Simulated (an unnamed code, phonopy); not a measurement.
# Grüneisen parameters and expansion of TaC (Fm-3m), part 3 of 3

Wanted: mode Grüneisen parameters of TaC and a free-energy fit over volumes.

unnamed code; DFT PBEsol, scalar-relativistic, plane waves, PAW.

So far. Step 9 (Lattice dynamics at this volume, V/V0 0.985): No mode is imaginary beyond numerical noise at the solved wavevectors. The highest zone-centre mode (no LO–TO term) moved by +2.9 % for a volume change of -1.5 %. Step 10 (A cell at another volume, V/V0 1.03): The run ends at a pressure of -9.58 GPa.

The database entry behind the starting cell differs from later determinations by our own check (0.1 to 0.3 % short, probably kX units), so it need not match the best structure at ambient conditions.

## 11. Phonons, V/V0 1.03

The same q-mesh and k-mesh are kept at every volume, so that much of their error can cancel in the differences.

Contents of input.yaml:

```yaml
crystal:
  lattice:
    - [0.0, 2.2417809878, 2.2417809878]
    - [2.2417809878, 0.0, 2.2417809878]
    - [2.2417809878, 2.2417809878, 0.0]
  atoms:
    - { symbol: Ta, position: [0.0, 0.0, 0.0] }
    - { symbol: C, position: [0.5, 0.5, 0.5] }
kpoints:
  mp_grid: { grid: [16, 16, 16] }
hamiltonian:
  xc: pbesol
scf:
  occupations: { method: methfessel_paxton, width: 0.15 }
output:
  eigenvalues: true
phonons:
  method: dfpt
  qmesh: [4, 4, 4]
  temperatures: { t_max: 1000, t_step: 50 }
  qpath:
    path:
      - [[0.0, 0.0, 0.0], [0.5, 0.0, 0.5], [0.625, 0.25, 0.625]]
      - [[0.375, 0.375, 0.75], [0.0, 0.0, 0.0], [0.5, 0.5, 0.5], [0.5, 0.25, 0.75], [0.5, 0.0, 0.5]]
    npoints: 10
```

On the command line:

```sh
$ dft run input.yaml --threads 4 --pin off --max-ram 8192MiB --backend cpu --events-out ev --progress --plain --runs-dir out
```

Numbers of over 12 decimals in the logs are rounded to 6 here.

Log:

```text
[...]
Crystal: 2 atoms, lattice volume = 22.533 Å³
Basis set: ecut = 420 eV, 459 PW (Γ), exchange–correlation on 48×48×48 points (8 copies of the dense FFT grid, shifted against one another)
Bands: 13, of which v1, the nominal top of the filled ones, is band 9 counted from 1 (8 counted from 0)
Symmetry: 48 space group operations
k-points: 145 of 4096
[...]
k-point 144: bands = [... 5 lower, 14.2477, 14.5115, 14.5115, 21.0359, 21.0359, 23.4509, 24.2541, 25.6637, ... 4 higher]
[...]
ASR residual: 7.592e-5 → 0.000e0 eV/Å²; symmetrization residual: 1.605e-7 eV/Å²
  ASR residual per site (eV/Å²): 7.59e-5 1.34e-5
  Γ frequencies (cm⁻¹): 0.00 0.00 0.00 533.00 533.00 533.00
--- Phonons (arbitrary-q DFPT): 8 irreducible q on the 4×4×4 mesh ---
[...]
interpolated dispersion: 62 rows × 6 modes
[...]
[key lines of the parts left out:]
SCF converged after 7 iterations
Free energy (F): -10054.527744 eV
Fermi energy:    19.414979 eV
```

Wall time 4 min (4 threads of Arm Neoverse V1, shared host); peak memory 3.2 GiB; 15 min of CPU time.

No LO-TO term. The phonon branches at the labelled points (cm⁻¹):

```tsv
point	branch 1	branch 2	branch 3	branch 4	branch 5	branch 6
Γ	0	0	0	533	533	533
halfway	115	115	143	548	548	640
X	148	148	168	571	571	608
halfway	145	155	166	579	582	598
U	132	159	160	576	596	607
jump to K	132	159	160	576	596	607
halfway	97	127	148	549	590	641
Γ	0	0	0	533	533	533
halfway	102	102	160	572	572	621
L	86	86	141	609	609	669
halfway	111	130	157	591	597	636
W	129	160	160	577	577	614
halfway	143	158	164	578	591	593
X	148	148	168	571	571	608
```

The phonon branches as a text plot (rows in cm⁻¹):

```
    655 |                    ***              ********
    627 |    *******       **   **          **        *****
    599 |   *       ************* **       *  **********   ******
    572 |  *     ******* ***     ****     ****          *********
    544 |********           ***************
    516 |
    488 |
    460 |
    432 |
    404 |
    376 |
    349 |
    321 |
    293 |
    265 |
    237 |
    209 |
    181 |            **                                         *
    153 |      *******************         **********************
    125 |   *****        *** **** **      *          ********
     98 |  * **             *********    * ************
     70 |   *                       *     *
     42 | **                         *  **
     14 |*                            **
         Γ           X  U|K            Γ         L        W     X
```

No mode is imaginary beyond numerical noise at the solved wavevectors. The highest zone-centre mode (no LO–TO term) moved by -5.7 % for a volume change of +3.0 %.

## 12. A cell at another volume, V/V0 0.97

Symmetry fixes every atom, so a single point at the scaled cell gives the energy and pressure of this member.

The cell differs from the one that the last finished run ended in (a 3.170 → 3.108 Å, b 3.170 → 3.108 Å, c 3.170 → 3.108 Å).

input.yaml, the sections that differ from step 11:

```yaml
crystal:
  lattice:
    - [0.0, 2.1973775586, 2.1973775586]
    - [2.1973775586, 0.0, 2.1973775586]
    - [2.1973775586, 2.1973775586, 0.0]
  atoms:
    - { symbol: Ta, position: [0.0, 0.0, 0.0] }
    - { symbol: C, position: [0.5, 0.5, 0.5] }
output:
  forces: true
  stress: true
  eigenvalues: true
# kpoints, hamiltonian, scf: as in step 11
# phonons: removed
```

Log:

```text
[...]
Crystal: 2 atoms, lattice volume = 21.220 Å³
Basis set: ecut = 420 eV, 411 PW (Γ), exchange–correlation on 48×48×48 points (8 copies of the dense FFT grid, shifted against one another)
Bands: 13, of which v1, the nominal top of the filled ones, is band 9 counted from 1 (8 counted from 0)
Symmetry: 48 space group operations
[...]
k-points: 145 of 4096
[...]
--- Band table (eV; the first three rows and the last of 145) ---
  k-point 0: bands = [... 5 lower, 19.3277, 19.3277, 19.3277, 20.2872, 20.2872, 20.2872, 21.4546, 21.4546]
  k-point 1: bands = [... 5 lower, 18.7281, 19.0889, 19.0889, 19.8765, 19.8765, 20.6522, 22.3349, 22.3349]
  k-point 2: bands = [... 5 lower, 17.6808, 18.2020, 18.2020, 20.0374, 20.0374, 21.0864, 23.7426, 23.7426]
  k-point 144: bands = [... 5 lower, 15.2972, 15.6513, 15.6513, 22.4564, 22.4564, 25.1471, 26.0605, 27.6465]
[key lines of the parts left out:]
SCF converged after 5 iterations
Free energy (F): -10054.525534 eV
Fermi energy:    20.711781 eV
P = ⅓ Tr σ = 11.1860 GPa (111.860 kbar)
```

It took 0.85 s on 4 threads; peak memory 0.33 GiB; 2.6 s of CPU time.

The run ends at a pressure of 11.19 GPa.

## 13. Lattice dynamics at this volume, V/V0 0.97

The same q-mesh and k-mesh are kept at every volume, so that much of their error can cancel in the differences.

input.yaml, the sections that differ from step 12:

```yaml
output:
  eigenvalues: true
phonons:
  method: dfpt
  qmesh: [4, 4, 4]
  temperatures: { t_max: 1000, t_step: 50 }
  qpath:
    path:
      - [[0.0, 0.0, 0.0], [0.5, 0.0, 0.5], [0.625, 0.25, 0.625]]
      - [[0.375, 0.375, 0.75], [0.0, 0.0, 0.0], [0.5, 0.5, 0.5], [0.5, 0.25, 0.75], [0.5, 0.0, 0.5]]
    npoints: 10
# crystal, kpoints, hamiltonian, scf: as in step 12
```

Log:

```text
[...]
Crystal: 2 atoms, lattice volume = 21.220 Å³
Basis set: ecut = 420 eV, 411 PW (Γ), exchange–correlation on 48×48×48 points (8 copies of the dense FFT grid, shifted against one another)
Bands: 13, of which v1, the nominal top of the filled ones, is band 9 counted from 1 (8 counted from 0)
Symmetry: 48 space group operations
k-points: 145 of 4096
[...]
k-point 144: bands = [... 5 lower, 15.2973, 15.6513, 15.6513, 22.4565, 22.4565, 25.1472, 26.0605, 27.6466, ... 4 higher]
[...]
ASR residual: 1.739e-4 → 0.000e0 eV/Å²; symmetrization residual: 4.988e-7 eV/Å²
  ASR residual per site (eV/Å²): 1.74e-4 5.69e-5
  Γ frequencies (cm⁻¹): 0.00 0.00 0.00 598.78 598.78 598.78
--- Phonons (arbitrary-q DFPT): 8 irreducible q on the 4×4×4 mesh ---
[...]
interpolated dispersion: 62 rows × 6 modes
[...]
[key lines of the parts left out:]
SCF converged after 7 iterations
Free energy (F): -10054.525534 eV
Fermi energy:    20.711835 eV
```

Elapsed: 3.9 min, on 4 threads; peak memory 3.1 GiB.

No LO-TO term. Phonon branches along the path, in cm⁻¹:

```tsv
point	branch 1	branch 2	branch 3	branch 4	branch 5	branch 6
Γ	0	0	0	599	599	599
halfway	121	121	166	611	611	698
X	159	159	187	633	633	668
halfway	159	169	184	640	642	656
U	150	176	177	634	654	665
jump to K	150	176	177	634	654	665
halfway	118	133	169	612	650	699
Γ	0	0	0	599	599	599
halfway	116	116	176	634	634	681
L	110	110	164	667	667	726
halfway	133	148	176	650	654	692
W	151	174	174	636	636	669
halfway	160	171	181	639	649	651
X	159	159	187	633	633	668
```

The phonon branches as a text plot (rows in cm⁻¹):

```
    711 |      **            ****            *********
    681 |    **  ******    **    *          *   ****  ******    *
    650 |   *          *************      ** ***   *************
    620 | ** **********   ************   ****                  **
    590 |****                       *****
    560 |
    529 |
    499 |
    469 |
    439 |
    408 |
    378 |
    348 |
    318 |
    287 |
    257 |
    227 |
    197 |         ******                     *                ***
    166 |    *********************         ** *******************
    136 |   *   **        ***  ** **      *  *      *******
    106 |  * ***             ********    * ** *******
     76 | * *                     ***     *
     45 |  *                         *  **
     15 |**                           **
         Γ           X  U|K            Γ         L        W     X
```

No mode is imaginary beyond numerical noise at the solved wavevectors. The highest zone-centre mode (no LO–TO term) moved by +5.9 % for a volume change of -3.0 %.

## 14. Single point at a scaled cell, V/V0 1.05

Symmetry fixes every atom, so a single point at the scaled cell gives the energy and pressure of this member.

The cell differs from the one that the last finished run ended in (a 3.108 → 3.191 Å, b 3.108 → 3.191 Å, c 3.108 → 3.191 Å).

input.yaml, the sections that differ from step 13:

```yaml
crystal:
  lattice:
    - [0.0, 2.256197982, 2.256197982]
    - [2.256197982, 0.0, 2.256197982]
    - [2.256197982, 2.256197982, 0.0]
  atoms:
    - { symbol: Ta, position: [0.0, 0.0, 0.0] }
    - { symbol: C, position: [0.5, 0.5, 0.5] }
output:
  forces: true
  stress: true
  eigenvalues: true
# kpoints, hamiltonian, scf: as in step 13
# phonons: removed
```

Log:

```text
[...]
Crystal: 2 atoms, lattice volume = 22.970 Å³
Basis set: ecut = 420 eV, 459 PW (Γ), exchange–correlation on 48×48×48 points (8 copies of the dense FFT grid, shifted against one another)
Bands: 13, of which v1, the nominal top of the filled ones, is band 9 counted from 1 (8 counted from 0)
Symmetry: 48 space group operations
[...]
k-points: 145 of 4096
[...]
--- Band table (eV; the first three rows and the last of 145) ---
  k-point 0: bands = [... 5 lower, 17.7602, 17.7602, 17.7602, 18.6187, 18.6187, 18.6187, 19.6505, 19.6505]
  k-point 1: bands = [... 5 lower, 17.1865, 17.5216, 17.5216, 18.2454, 18.2454, 18.9549, 20.4714, 20.4714]
  k-point 2: bands = [... 5 lower, 16.1820, 16.6871, 16.6871, 18.4000, 18.4000, 19.3405, 21.7666, 21.7666]
  k-point 144: bands = [... 5 lower, 13.9223, 14.1615, 14.1615, 20.5945, 20.5945, 22.9253, 23.6956, 25.0513]
[key lines of the parts left out:]
SCF converged after 5 iterations
Free energy (F): -10054.493819 eV
Fermi energy:    19.011495 eV
P = ⅓ Tr σ = -15.1837 GPa (-151.837 kbar)
```

It took 0.86 s on 4 threads; peak memory 0.33 GiB; 2.6 s of CPU time.

The run ends at a pressure of -15.18 GPa.

## 15. Lattice dynamics at this volume, V/V0 1.05

Phonons at this volume give one point of F(V, T); meshes stay fixed along the series.

input.yaml, the sections that differ from step 14:

```yaml
output:
  eigenvalues: true
phonons:
  method: dfpt
  qmesh: [4, 4, 4]
  temperatures: { t_max: 1000, t_step: 50 }
  qpath:
    path:
      - [[0.0, 0.0, 0.0], [0.5, 0.0, 0.5], [0.625, 0.25, 0.625]]
      - [[0.375, 0.375, 0.75], [0.0, 0.0, 0.0], [0.5, 0.5, 0.5], [0.5, 0.25, 0.75], [0.5, 0.0, 0.5]]
    npoints: 10
# crystal, kpoints, hamiltonian, scf: as in step 14
```

Log:

```text
[...]
Crystal: 2 atoms, lattice volume = 22.970 Å³
Basis set: ecut = 420 eV, 459 PW (Γ), exchange–correlation on 48×48×48 points (8 copies of the dense FFT grid, shifted against one another)
Bands: 13, of which v1, the nominal top of the filled ones, is band 9 counted from 1 (8 counted from 0)
Symmetry: 48 space group operations
k-points: 145 of 4096
[...]
k-point 144: bands = [... 5 lower, 13.9224, 14.1616, 14.1616, 20.5946, 20.5946, 22.9253, 23.6957, 25.0513, ... 4 higher]
[...]
ASR residual: 8.335e-5 → 0.000e0 eV/Å²; symmetrization residual: 1.391e-8 eV/Å²
  ASR residual per site (eV/Å²): 8.34e-5 7.09e-6
  Γ frequencies (cm⁻¹): 0.00 0.00 0.00 511.94 511.94 511.94
--- Phonons (arbitrary-q DFPT): 8 irreducible q on the 4×4×4 mesh ---
[...]
interpolated dispersion: 62 rows × 6 modes
[...]
[key lines of the parts left out:]
SCF converged after 7 iterations
Free energy (F): -10054.493819 eV
Fermi energy:    19.011523 eV
```

Elapsed: 4.1 min, on 4 threads; peak memory 3.3 GiB; 16 min of CPU time.

No mode is imaginary beyond numerical noise at the solved wavevectors. The highest zone-centre mode (no LO–TO term) moved by -9.4 % for a volume change of +5.0 %.

## 16. How the modes move with volume

This step: DFT PBEsol, scalar-relativistic, plane waves, PAW (phonopy 4.10.0).

This step gave:

```yaml
share_of_modes_with_a_negative_grueneisen_parameter: 0
```

Mean Grüneisen, by row:

```tsv
T (K)	heat-capacity-weighted mean	root mean square
50	2.136	2.268
100	2.072	2.183
200	1.964	2.062
300	1.894	1.983
500	1.845	1.927
800	1.827	1.905
```

Mean mode Grueneisen parameter against wavenumber:

```tsv
wavenumber (cm⁻¹)	mean mode Grueneisen parameter
12	-
35	0.866
58	1.03
81	1.37
105	2.82
128	2.25
151	1.82
174	1.75
198	-
221	-
244	-
267	-
290	-
314	-
337	-
360	-
384	-
407	-
430	-
453	-
476	-
500	-
523	-
546	-
569	1.85
593	1.72
616	1.6
639	1.51
662	1.43
686	1.39
```

Volume series, by row:

```tsv
V/V0	V (Å³/atom)	pressure (GPa)	E - E0 (meV/atom)	gap (eV)	zero-point energy (meV/atom)	lowest on the path (cm⁻¹)	highest at Gamma without the LO-TO term (cm⁻¹)
0.97	10.61	11.19	11.17	0	74.86	0	598.8
0.985	10.77	5.374	2.723	0	73.05	0	581.9
1	10.94	0	0	0	71.27	0	565.4
1.015	11.1	-4.975	2.566	0	69.51	0	549
1.03	11.27	-9.578	10.04	0	67.79	0	533
1.05	11.48	-15.18	26.99	0	65.52	0	511.9
```

Table of optical frequency at Gamma without the LO-TO term, mode 4 by V/V0:

```tsv
V/V0	optical frequency at Gamma without the LO-TO term, mode 4 (cm⁻¹)
0.9700	599
0.9850	582
1.0000	565
1.0150	549
1.0300	533
1.0500	512
```

Grüneisen at points, by row:

```tsv
point	branch	frequency (cm⁻¹)	mode Grüneisen parameter
Γ	4	565.4	1.94
X	1	153.5	1.25
X	3	177.3	1.78
X	4	601.3	1.7
X	6	637.2	1.55
U	1	140.8	2.08
U	2	167.9	1.55
U	4	604.4	1.6
U	5	624.5	1.55
U	6	635.8	1.52
K	1	140.8	2.08
K	2	167.9	1.55
K	4	604.4	1.6
K	5	624.5	1.55
K	6	635.8	1.52
L	1	98.6	4.04
L	3	152.2	2.59
L	4	637.6	1.53
L	6	697	1.35
W	1	140	2.61
W	2	167	1.46
W	4	605.9	1.63
W	6	640.9	1.44
```

## 17. Free-energy fit

This step gave:

* volume expansion coefficient at 300 K: 16.02 1e-6/K
* isothermal bulk modulus at 300 K: 331.9 GPa
* C_P at 300 K: 18.48 J/mol-atom/K
* Grüneisen parameter at 300 K: 1.929

Energy (each curve on its own zero) against volume; values in meV/atom:

```tsv
volume (Å³/atom)	static	F at 0 K	F at 300 K	F at 1300 K
10.610	11.2	15.7	18.2	35.0
10.774	2.72	5.44	7.03	17.4
10.938	0	0.93	1.57	5.49
11.102	2.57	1.75	1.37	-1.34
11.266	10.0	7.49	6.06	-3.45
11.485	27.0	22.2	19.2	0.38
```

Phonopy-qha, vinet fit of F(V) at each temperature; no electronic free energy. Qha vinet, by row:

```tsv
T (K)	fitted volume (Å³/atom)	alpha_V (1e-6/K)	B_T (GPa)	C_P (J/mol-atom/K)	Grueneisen
100	11	8.49	337.9	9.116	2.083
150	11	10.94	336.6	11.97	2.049
200	11.01	12.94	335.2	14.5	1.994
250	11.02	14.64	333.6	16.71	1.954
300	11.03	16.02	331.9	18.48	1.929
350	11.04	17.11	330.1	19.85	1.913
400	11.04	17.98	328.2	20.91	1.903
450	11.05	18.69	326.3	21.73	1.898
500	11.07	19.27	324.4	22.39	1.895
550	11.08	19.77	322.4	22.91	1.894
600	11.09	20.2	320.4	23.34	1.895
650	11.1	20.59	318.3	23.69	1.896
700	11.11	20.94	316.3	24	1.898
750	11.12	21.27	314.2	24.26	1.901
800	11.13	21.57	312.1	24.49	1.904
850	11.15	21.87	309.9	24.69	1.908
900	11.16	22.15	307.8	24.88	1.912
950	11.17	22.43	305.6	25.04	1.916
1000	11.18	22.7	303.4	25.2	1.921
1050	11.2	22.96	301.2	25.35	1.926
1100	11.21	23.23	299	25.48	1.931
1150	11.22	23.5	296.7	25.62	1.936
1200	11.24	23.77	294.4	25.74	1.941
1250	11.25	24.04	292.1	25.87	1.947
```

Volume expansion coefficient, phonopy-qha, Vinet against temperature:

temperature (K), volume expansion coefficient, phonopy-qha, Vinet (1e-6/K) and a bar from the least value:
```
       75        6.6 
      125        9.8 ######
      200       12.9 ###########
      250       14.6 ##############
      300       16.0 ################
      350       17.1 ##################
      425       18.4 ####################
      475       19.0 #####################
      525       19.5 ######################
      600       20.2 #######################
      650       20.6 ########################
      700       20.9 ########################
      750       21.3 #########################
      825       21.7 ##########################
      875       22.0 ##########################
      925       22.3 ###########################
     1000       22.7 ###########################
     1050       23.0 ############################
     1100       23.2 ############################
     1150       23.5 #############################
     1225       23.9 ##############################
     1275       24.2 ##############################
```

The fit gives a volume expansion of 16.0 × 10⁻⁶/K at 300 K.

## 18. Outcome

```yaml
volume_expansion_coefficient_at_300_k: 16.02 1e-6/K
isothermal_bulk_modulus_at_300_k: 331.9 GPa
c_p_at_300_k: 18.48 J/mol-atom/K
grueneisen_parameter_at_300_k: 1.929
mean_mode_grueneisen_parameter_at_300_k: 1.89
```

What this shows: Near room temperature TaC expands by 16.0 × 10⁻⁶/K in volume by PBEsol, with C_P = 18.5 J/(mol K) per mole of atoms and B_T = 332 GPa. C_P at room temperature is 74 % of the classical 3R an atom, so the stiffest modes are still partly frozen out. The fit leaves out the electrons' free energy, which adds to C_P and to the expansion of a metal at high temperature. The heat-capacity-weighted Grüneisen parameter goes from 2.14 at 50 K to 1.83 at 800 K. Weighting γ by the density of states and each mode's heat capacity at 300 K, modes below 230 cm⁻¹ give about 72 % of the sum of γC that drives the expansion, those up to 460 cm⁻¹ 0 % and the rest 28 %. Among the labelled points γ is largest for branch 1 at L (98.6 cm⁻¹, 4.0) and smallest for branch 1 at X (154 cm⁻¹, 1.2). The PAW files were made for PBE and are used here under another functional, for which the program regenerates the frozen cores.

[Logs are printed without paths, hosts, clocks, repeated set-up lines and the standing remarks that a program may print on its own settings, such as how far it seeks lower states.]

[Hosts, paths, dates, database ids (printed as entryN), source tags and the programs' standing remarks are cut or masked in the printed files.]

[A step with changed settings may run another functional than the one named; its input shows which.]

[Of the runs on displaced cells, only some may be shown.]
